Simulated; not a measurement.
# Band gap of Bi2Te2Pb2S3 (P-3m1) from density functionals to GW, part 2 of 2

What gap does each level of theory give for Bi2Te2Pb2S3 (P-3m1), and in what time?

Density functionals, hybrids and G0W0, plane waves, PAW. Known limits of the many-body steps: finite bands, screening cutoff and k mesh; no spin-orbit coupling in G0W0; band order with spin-orbit coupling not checked; large ε∞ on the G0W0 mesh; screening cutoff under 40 eV in some runs.

So far. Step 6 (r2SCAN on the 6×6×2 mesh): Over mesh and listed points the gap is 0.625 eV, direct, at k = Γ. r2SCAN against PBE: 0.625 − 0.381 = +0.244 eV. The runs also differ in plane-wave cutoff (420 eV and 500 eV), so how much of this comes from the functional alone is not known. Step 7 (HSE06 on the 6×6×2 mesh): Over mesh and listed points the gap is 0.794 eV, direct, at k = Γ. HSE06 against PBE: 0.794 − 0.381 = +0.413 eV, with the same mesh, files and cutoff, and both edges at the same k points.

In doubt: masses and optical values from hybrid runs of this build are listed as unsure (steps 10, 11), which bears on the screening that GW takes from such a start; the program warns that the response may not be converged on this k-mesh (in some of the runs), which bears on dielectric and field responses.

## (8) PBE0 on the 6×6×2 mesh

PBE0 mixes in a quarter of exact exchange at all distances.

This step: DFT, PBE0, plane waves, PAW.

input.yaml

```yaml
crystal:
  lattice:
    - [4.25788, 0.0, 0.0]
    - [-2.12894, 3.6874322463, 0.0]
    - [0.0, 0.0, 16.9431]
  atoms:
    - { symbol: Bi, position: [0.0, 0.0, 0.19477] }
    - { symbol: Bi, position: [0.0, 0.0, 0.80523] }
    - { symbol: Te, position: [0.3333333333, 0.6666666667, 0.9106] }
    - { symbol: Te, position: [0.6666666667, 0.3333333333, 0.0894] }
    - { symbol: Pb, position: [0.3333333333, 0.6666666667, 0.60123] }
    - { symbol: Pb, position: [0.6666666667, 0.3333333333, 0.39877] }
    - { symbol: S, position: [0.3333333333, 0.6666666667, 0.29817] }
    - { symbol: S, position: [0.6666666667, 0.3333333333, 0.70183] }
    - { symbol: S, position: [0.0, 0.0, 0.5] }
kpoints:
  mp_grid: { grid: [6, 6, 2] }
  band_path:
    path:
      - [0.0, 0.0, 0.0]
      - [0.5, 0.0, 0.0]
      - [0.33333333, 0.33333333, 0.0]
      - [0.0, 0.0, 0.5]
      - [0.5, 0.0, 0.5]
      - [0.33333333, 0.33333333, 0.5]
    npoints: 1
hamiltonian:
  xc: pbe0
scf:
  occupations: { method: fixed }
  n_extra_bands: 7
output:
  eigenvalues: true
```

Launch:

```bash
> dft run input.yaml --threads 3 --pin off --max-ram 64512MiB --backend cuda --events-out ev --progress --plain --runs-dir out --devices 1 --max-vram 24GiB  # rebuilt from the run's record
```

Numbers of over 12 decimals in the logs are rounded to 6 here.

Log:

```text
[...]
GPUs: using 1 of 1 available (devices: 1).
[...]
GPU FFT provider: cuFFT
GPU libraries: cuBLAS 13.8.2, cuFFT 12.4.0, cuSOLVER 12.3.4
Crystal: 9 atoms, lattice volume = 266.018 Å³
Basis set: ecut = 420 eV, 5175 PW (Γ)
Bands: 61, of which v1, the nominal top of the filled ones, is band 54 counted from 1 (53 counted from 0)
Symmetry: 12 space group operations
[...]
k-points: 14 of 72
[...]
Fermi energy:    7.752571 eV
[...]
--- Band table (eV; the first three rows and the last of 14) ---
  k-point 0: bands = [... 50 lower, 6.7377, 6.7377, 6.7929, 7.7526, 9.0851, 10.0231, 10.2228, 10.2228, ... 3 higher]
  k-point 1: bands = [... 50 lower, 6.7284, 6.7284, 7.1455, 7.4834, 9.4120, 9.7153, 10.3645, 10.3645, ... 3 higher]
  k-point 2: bands = [... 50 lower, 6.5854, 6.5994, 6.6761, 7.3236, 9.8956, 10.2879, 10.6883, 10.9477, ... 3 higher]
  k-point 13: bands = [... 50 lower, 6.2246, 6.2982, 6.3944, 6.3944, 10.7869, 10.7869, 11.2555, 11.5776, ... 3 higher]
[key lines of the parts left out:]
Free energy (F): -65287.143001 eV
```

Run time: 61 s. Hardware: 1 × NVIDIA H100 80GB HBM3 (shared by 3 runs) with 3 threads of AMD EPYC 7R13 (Zen 3), shared host; peak memory 2.1 GiB; 2.1 min of CPU time.

Numbers from this step:

- gap: 1.333 eV
- valence top at: Γ
- conduction bottom at: Γ
- least direct gap: 1.333 eV
- exact-exchange fraction: 0.25

Over mesh and listed points the gap is 1.333 eV, direct, at k = Γ. PBE0 against HSE06: 1.333 − 0.794 = +0.539 eV, with the same mesh, files and cutoff, and both edges at the same k points.

## (9) G0W0@PBE, 6×6×2 mesh, 794 empty bands, screening to 120 eV

G0W0 replaces the xc potential by a self-energy built once from the orbitals of the start. Levels are corrected in the window of bands that the input names, at points of the mesh.

This step: G0W0 on PBE, plane waves, PAW.

Edit input.yaml of step 8 so:

```diff
@@ -17,17 +17,11 @@
   mp_grid: { grid: [6, 6, 2] }
-  band_path:
-    path:
-      - [0.0, 0.0, 0.0]
-      - [0.5, 0.0, 0.0]
-      - [0.33333333, 0.33333333, 0.0]
-      - [0.0, 0.0, 0.5]
-      - [0.5, 0.0, 0.5]
-      - [0.33333333, 0.33333333, 0.5]
-    npoints: 1
 hamiltonian:
-  xc: pbe0
+  xc: pbe
 scf:
   occupations: { method: fixed }
-  n_extra_bands: 7
-output:
-  eigenvalues: true
+gw:
+  n_empty_bands: 794
+  ecut_chi: 120.0
+  qp_bands: [v3, c3]
+  qp_kpoints: band_edges
+  screening: { model: contour_deformation }
```

Log:

```text
GPUs: using 1 of 1 available (devices: 1).
[...]
GPU FFT provider: cuFFT
GPU libraries: cuBLAS 13.8.2, cuFFT 12.4.0, cuSOLVER 12.3.4
Crystal: 9 atoms, lattice volume = 266.018 Å³
Basis set: ecut = 420 eV, 5175 PW (Γ)
Bands: 65, of which v1, the nominal top of the filled ones, is band 54 counted from 1 (53 counted from 0)
Symmetry: 12 space group operations
[...]
k-points: 14 of 72
[...]
12    53      7.5071   -16.8135     1.4013   -15.0645  0.7318     7.1407     7.1594  root ?
    12    54      7.5071   -16.8135     1.4013   -15.0645  0.7318     7.1407     7.1594  root ?
    12    55      9.9862    -9.1256    -3.4641   -12.5795  0.7625     9.9760     9.9760  root
    12    56      9.9862    -9.1256    -3.4641   -12.5795  0.7625     9.9760     9.9760  root
    12    57     10.3305    -8.8421    -3.6013   -12.4536  0.7621    10.3407    10.3407  root
[key lines of the parts left out:]
SCF converged after 8 iterations
Free energy (F): -65275.656056 eV
Fermi energy:    8.308407 eV
```

Run time: 2.4 min. Hardware: 1 × NVIDIA H100 80GB HBM3 (shared by 3 runs) with 3 threads; peak memory 4 GiB.

This step gave:

- bands summed: 848
- RPA ε∞ on this mesh (eigenvalues): 18.26, 18.26, 21.89
- plane waves in the screening matrix: 811
- G0W0 gap over the corrected points: 0.6278 eV
- k of the valence top: 0, 0, 0
- k of the conduction bottom: 0, 0, 0
- starting gap on the mesh: 0.3806 eV
- Z at the valence top: 0.7507
- Z at the conduction bottom: 0.7755
- least direct G0W0 gap over the corrected points: 0.6278 eV

Over 11 of 14 irreducible mesh points the G0W0 gap is 0.628 eV, direct, at k = Γ. The PBE gap of this run on the mesh is 0.381 eV. The two states that bound the G0W0 gap lie that far apart at the start, so the correction of the gap is 0.628 − 0.381 = +0.247 eV. The program marks 17 of the 66 corrected levels as in doubt (Σc rises), among them the valence top.

## (10) G0W0@HSE06, 6×6×2 mesh, 369 empty bands, screening to 72 eV

This step: G0W0 on HSE06, plane waves, PAW.

Edit input.yaml of step 9 so:

```diff
@@ -18,3 +18,3 @@
 hamiltonian:
-  xc: pbe
+  xc: hse06
 scf:
@@ -22,4 +22,4 @@
 gw:
-  n_empty_bands: 794
-  ecut_chi: 120.0
+  n_empty_bands: 369
+  ecut_chi: 72
   qp_bands: [v3, c3]
```

Log:

```text
GPUs: using 1 of 1 available (devices: 1).
[...]
GPU FFT provider: cuFFT
GPU libraries: cuBLAS 13.8.2, cuFFT 12.4.0, cuSOLVER 12.3.4
Crystal: 9 atoms, lattice volume = 266.018 Å³
Basis set: ecut = 420 eV, 5175 PW (Γ)
Bands: 65, of which v1, the nominal top of the filled ones, is band 54 counted from 1 (53 counted from 0)
Symmetry: 12 space group operations
[...]
k-points: 14 of 72
[...]
1    52      7.0405   -15.5756     1.2547   -14.4117  0.7714     7.1312     7.1313  root
     1    53      7.4279   -16.6321     0.9467   -15.8694  0.7772     7.6115     7.6119  root
[...]
12    54      7.0666   -16.5107     1.4421   -15.2492  0.7664     7.2467     7.2472  root
    12    55     10.1764    -8.9001    -3.2209   -12.2447  0.7904    10.3002    10.2999  root
    12    56     10.1764    -8.9001    -3.2209   -12.2447  0.7904    10.3002    10.2999  root
    12    57     10.5548    -8.6056    -3.3377   -12.0628  0.7905    10.6745    10.6743  root
[key lines of the parts left out:]
Free energy (F): -65300.621393 eV
Fermi energy:    8.021735 eV
```

Run time: 72 s. Hardware: 1 × NVIDIA H100 80GB HBM3 (shared by 3 runs) with 3 threads; peak memory 3.4 GiB.

Numbers from this step:

```
bands summed                                    : 423
RPA ε∞ on this mesh (eigenvalues)               : 12.09, 13.35, 13.35
plane waves in the screening matrix             : 341
G0W0 gap over the corrected points              : 0.7426 eV
k of the valence top                            : 0, 0, 0
k of the conduction bottom                      : 0, 0, 0
starting gap on the mesh                        : 0.7941 eV
Z at the valence top                            : 0.7819
Z at the conduction bottom                      : 0.8020
least direct G0W0 gap over the corrected points : 0.7426 eV
```

Over 12 of 14 irreducible mesh points the G0W0 gap is 0.743 eV, direct, at k = Γ. The HSE06 gap of this run on the mesh is 0.794 eV. The two states that bound the G0W0 gap lie that far apart at the start, so the correction of the gap is 0.743 − 0.794 = −0.051 eV. G0W0@HSE06 against G0W0@PBE with 423 bands (a further run, in the table below): 0.743 − 0.561 = +0.182 eV, with the same mesh, files and cutoffs, and both edges at the same k points.

## (11) G0W0@PBE0, 6×6×2 mesh, 369 empty bands, screening to 72 eV

This step: G0W0 on PBE0, plane waves, PAW.

Edit input.yaml of step 10 so:

```diff
@@ -18,3 +18,3 @@
 hamiltonian:
-  xc: hse06
+  xc: pbe0
 scf:
```

Log:

```text
GPUs: using 1 of 1 available (devices: 1).
[...]
GPU FFT provider: cuFFT
GPU libraries: cuBLAS 13.8.2, cuFFT 12.4.0, cuSOLVER 12.3.4
Crystal: 9 atoms, lattice volume = 266.018 Å³
Basis set: ecut = 420 eV, 5175 PW (Γ)
Bands: 65, of which v1, the nominal top of the filled ones, is band 54 counted from 1 (53 counted from 0)
Symmetry: 12 space group operations
[...]
k-points: 14 of 72
[...]
1    52      6.7284   -15.6077     1.2051   -14.7261  0.7894     7.0508     7.0520  root
     1    53      7.1455   -16.7587     0.9378   -16.2360  0.7935     7.5591     7.5606  root
[...]
12    54      6.7504   -16.5367     1.3822   -15.5772  0.7840     7.1714     7.1733  root
    12    55     10.4890    -8.8611    -3.1475   -11.9082  0.8063    10.3887    10.3885  root
    12    56     10.4890    -8.8611    -3.1475   -11.9082  0.8063    10.3887    10.3885  root
    12    57     10.8728    -8.5685    -3.2566   -11.7220  0.8066    10.7699    10.7697  root
[key lines of the parts left out:]
Free energy (F): -65287.143001 eV
Fermi energy:    7.752572 eV
```

Run time: 74 s. Hardware: 1 × NVIDIA H100 80GB HBM3 (shared by 3 runs) with 3 threads; peak memory 3.4 GiB; 1.9 min of CPU time.

Numbers from this step:

```yaml
bands_summed: 423
rpa_eps_infinity_on_this_mesh_eigenvalues: 9.697, 11.07, 11.07
plane_waves_in_the_screening_matrix: 341
g0w0_gap_over_the_corrected_points: 0.8747 eV
k_of_the_valence_top: 0, 0, 0
k_of_the_conduction_bottom: 0, 0, 0
starting_gap_on_the_mesh: 1.333 eV
z_at_the_valence_top: 0.7986
z_at_the_conduction_bottom: 0.8165
least_direct_g0w0_gap_over_the_corrected_points: 0.8747 eV
```

Over 12 of 14 irreducible mesh points the G0W0 gap is 0.875 eV, direct, at k = Γ. The PBE0 gap of this run on the mesh is 1.333 eV. The two states that bound the G0W0 gap lie that far apart at the start, so the correction of the gap is 0.875 − 1.333 = −0.458 eV. G0W0@PBE0 against G0W0@HSE06 with 423 bands: 0.875 − 0.743 = +0.132 eV, with the same mesh, files and cutoffs, and both edges at the same k points. The program's warnings for this run: coarse exchange mesh.

## (12) The ladder

Each gap is the least one over the points named; times are wall times on shared hosts, not benchmarks. A G0W0 time includes the run's own self-consistent start. Runs with listed points see these and the mesh alone, so an edge that moves elsewhere is missed. Rows marked * are further runs, not shown as steps, whose inputs differ from the G0W0 step on the same start in the columns given; solver thresholds can differ too. Rows marked ? have an edge level that the program doubts.

| level | mesh | files, cutoff | bands summed, screening | points | gap (eV) | valence top | conduction bottom | least direct gap (eV) | time |
| --- | --- | --- | --- | --- | --- | --- | --- | --- | --- |
| LDA | 6×6×2 | soft_2 PAW, 420 eV | - | mesh and listed points | 0.272 | Γ | Γ | 0.272 | 2.5 s |
| PBEsol | 6×6×2 | soft_2 PAW, 420 eV | - | mesh and listed points | 0.298 | Γ | Γ | 0.298 | 6.9 s |
| PBE | 6×6×2 | soft_2 PAW, 420 eV | - | mesh and path | 0.381 | Γ | Γ | 0.381 | 14 s |
| PBE+SOC | 6×6×2 | soft_2 PAW, 420 eV | - | mesh and listed points | 0.257 | Γ | Γ | 0.257 | 4.1 s |
| r2SCAN | 6×6×2 | soft_2 PAW, 500 eV | - | mesh and listed points | 0.625 | Γ | Γ | 0.625 | 7.3 s |
| HSE06 | 6×6×2 | soft_2 PAW, 420 eV | - | mesh and listed points | 0.794 | Γ | Γ | 0.794 | 63 s |
| PBE0 | 6×6×2 | soft_2 PAW, 420 eV | - | mesh and listed points | 1.333 | Γ | Γ | 1.333 | 61 s |
| G0W0@PBE* | 6×6×2 | soft_2 PAW, 420 eV | 184, 36 eV | 11 of 14 irreducible mesh points | 0.430 | Γ | Γ | 0.430 | 13 s |
| G0W0@PBE* | 6×6×2 | soft_2 PAW, 420 eV | 423, 72 eV | 11 of 14 irreducible mesh points | 0.561 | Γ | Γ | 0.561 | 22 s |
| G0W0@PBE? | 6×6×2 | soft_2 PAW, 420 eV | 848, 120 eV | 11 of 14 irreducible mesh points | 0.628 | Γ | Γ | 0.628 | 2.4 min |
| G0W0@PBE* | 6×6×1 | soft_2 PAW, 420 eV | 423, 72 eV | 6 of 7 irreducible mesh points | 0.545 | Γ | Γ | 0.545 | 9.5 s |
| G0W0@HSE06 | 6×6×2 | soft_2 PAW, 420 eV | 423, 72 eV | 12 of 14 irreducible mesh points | 0.743 | Γ | Γ | 0.743 | 72 s |
| G0W0@PBE0 | 6×6×2 | soft_2 PAW, 420 eV | 423, 72 eV | 12 of 14 irreducible mesh points | 0.875 | Γ | Γ | 0.875 | 74 s |

## (13) What came out

| Property | Result |
| --- | --- |
| LDA, over mesh and listed points | 0.272 eV |
| PBEsol, over mesh and listed points | 0.298 eV |
| PBE, over mesh and path | 0.381 eV |
| PBE+SOC, over mesh and listed points | 0.257 eV |
| r2SCAN, over mesh and listed points | 0.625 eV |
| HSE06, over mesh and listed points | 0.794 eV |
| PBE0, over mesh and listed points | 1.333 eV |
| G0W0@PBE (848 bands, 6×6×2), over 11 of 14 irreducible mesh points | 0.628 eV |
| G0W0@HSE06, over 12 of 14 irreducible mesh points | 0.743 eV |
| G0W0@PBE0, over 12 of 14 irreducible mesh points | 0.875 eV |
| known limits | finite bands, screening cutoff and k mesh; no spin-orbit coupling in G0W0; band order with spin-orbit coupling not checked; large ε∞ on the G0W0 mesh; screening cutoff under 40 eV in some runs |

**Reading.** The rows run from 0.257 eV (PBE+SOC) to 1.333 eV (PBE0). They differ in mesh, plane-wave cutoff, bands and screening cutoff of G0W0 and the points over which the gap was sought as well as in level, so only pairs that share these are like for like. PBEsol against LDA: 0.298 − 0.272 = +0.026 eV, with the same mesh, files and cutoff, and both edges at the same k points. PBE+SOC against PBE: 0.257 − 0.381 = −0.124 eV, with the same mesh, set of files (read in its fully relativistic form for the spin-orbit run) and cutoff, and both edges at the same k points. The spin-orbit run sees mesh and listed points alone, so its gap is an upper bound: the coupling can move an edge off these points, and the change over the zone, its sign included where it is small, is not known. HSE06 against PBE: 0.794 − 0.381 = +0.413 eV, with the same mesh, files and cutoff, and both edges at the same k points. PBE0 against HSE06: 1.333 − 0.794 = +0.539 eV, with the same mesh, files and cutoff, and both edges at the same k points. G0W0@HSE06 against G0W0@PBE with 423 bands: 0.743 − 0.561 = +0.182 eV, with the same mesh, files and cutoffs, and both edges at the same k points. G0W0@PBE0 against G0W0@HSE06 with 423 bands: 0.875 − 0.743 = +0.132 eV, with the same mesh, files and cutoffs, and both edges at the same k points. G0W0@PBE (848 bands, 6×6×2) moves the gap of its own start on the mesh by 0.628 − 0.381 = +0.247 eV, between the same two levels. Both edges that PBE shows over mesh and path lie at k points where levels were corrected. Levels at other points were not corrected, so a lower G0W0 gap elsewhere in the zone is not ruled out. G0W0@HSE06 moves the gap of its own start on the mesh by 0.743 − 0.794 = −0.051 eV, between the same two levels. Both edges that HSE06 shows over mesh and listed points lie at k points where levels were corrected. Levels at other points were not corrected, so a lower G0W0 gap elsewhere in the zone is not ruled out. G0W0@PBE0 moves the gap of its own start on the mesh by 0.875 − 1.333 = −0.458 eV, between the same two levels. Both edges that PBE0 shows over mesh and listed points lie at k points where levels were corrected. Levels at other points were not corrected, so a lower G0W0 gap elsewhere in the zone is not ruled out. What spin-orbit coupling does to the G0W0 levels was not computed, so no sum with the G0W0 gap is formed. For G0W0@PBE: from 184 bands and 36 eV to 848 bands and 120 eV the gap moves by 0.628 − 0.430 = +0.198 eV (rung by rung 0.430, 0.561, 0.628 eV); bands and screening cutoff rise together, so their parts are not told apart. An edge row is in doubt in the run with 848 bands, so no limit is drawn and it is not known. The other G0W0 rows are shown at one basis each (423 bands), so their distance from the limit is not known here. With the 6×6×1 mesh in place of the 6×6×2 mesh and all else as in the G0W0@PBE row with 423 bands, the gap differs by 0.545 − 0.561 = −0.016 eV, and that of the start by 0.380 − 0.381 = −0.001 eV. For G0W0@PBE (848 bands, 6×6×2): the program marks 17 of the 66 corrected levels as in doubt (Σc rises), among them the valence top. For G0W0@PBE0: the program's warnings for this run: coarse exchange mesh. The G0W0 runs are scalar-relativistic. With heavy atoms and a narrow start gap, spin-orbit coupling can change the order of the bands at the edges; the order was not checked, and the scalar-relativistic G0W0 gap may be a model value. The largest eigenvalue of the RPA ε∞ is large: 28 in G0W0@PBE (6×6×1, 423 bands). A perturbation-theory run of this series on PBE, not shown as a step (6×6×2 (response on 576 points) mesh, soft_2 PAW), gives 16.1 and 20.1 (stated error 0.3), so a mesh with so large a value overstates the long-range screening, which bears on the G0W0 gap by an amount not known here. G0W0@PBE runs of this series with other atomic data on the same mesh, not shown as steps, give 0.550 eV (hard PAW, 640 eV, 439 bands, screening to 72 eV; the table's row with the same empty bands and screening cutoff has 0.561 eV); where bands and cutoffs differ too, the part of the files is not isolated. A screening cutoff under 40 eV is crude: G0W0@PBE with 184 bands at 36 eV. Failed or unusable runs of this series, left out of the table: DDH-PBE0 (6×6×2 mesh, soft_2 PAW files) reached its time limit after 14 min.

[Paths, hosts, dates, memory and timing lines, banners, echoed tables and standing remarks are left out of the program output.]

[Logs are printed without paths, hosts, clocks, repeated set-up lines and the standing remarks that a program may print on its own settings, such as how far it seeks lower states.]

[Runs of the session that timed out or met a known fault of the program may be left out.]

[Cells called generated may have been cut or substituted from an entry of the Crystallography Open Database or the Materials Project.]

[Hosts, paths, dates, database ids (printed as entryN), source tags and the programs' standing remarks are cut or masked in the printed files.]

[Where an RPA ε∞ is given, it is that of the G0W0 mesh and is not shown converged in it. Names of k-points follow the symmetry that the program found, which can be lower than the space group named. Band edges on a path are those of the sampled points; other points can move an edge, and change direct to indirect where valleys lie close.]

[Hybrid gaps are those of their k-mesh and are not shown converged in it.]
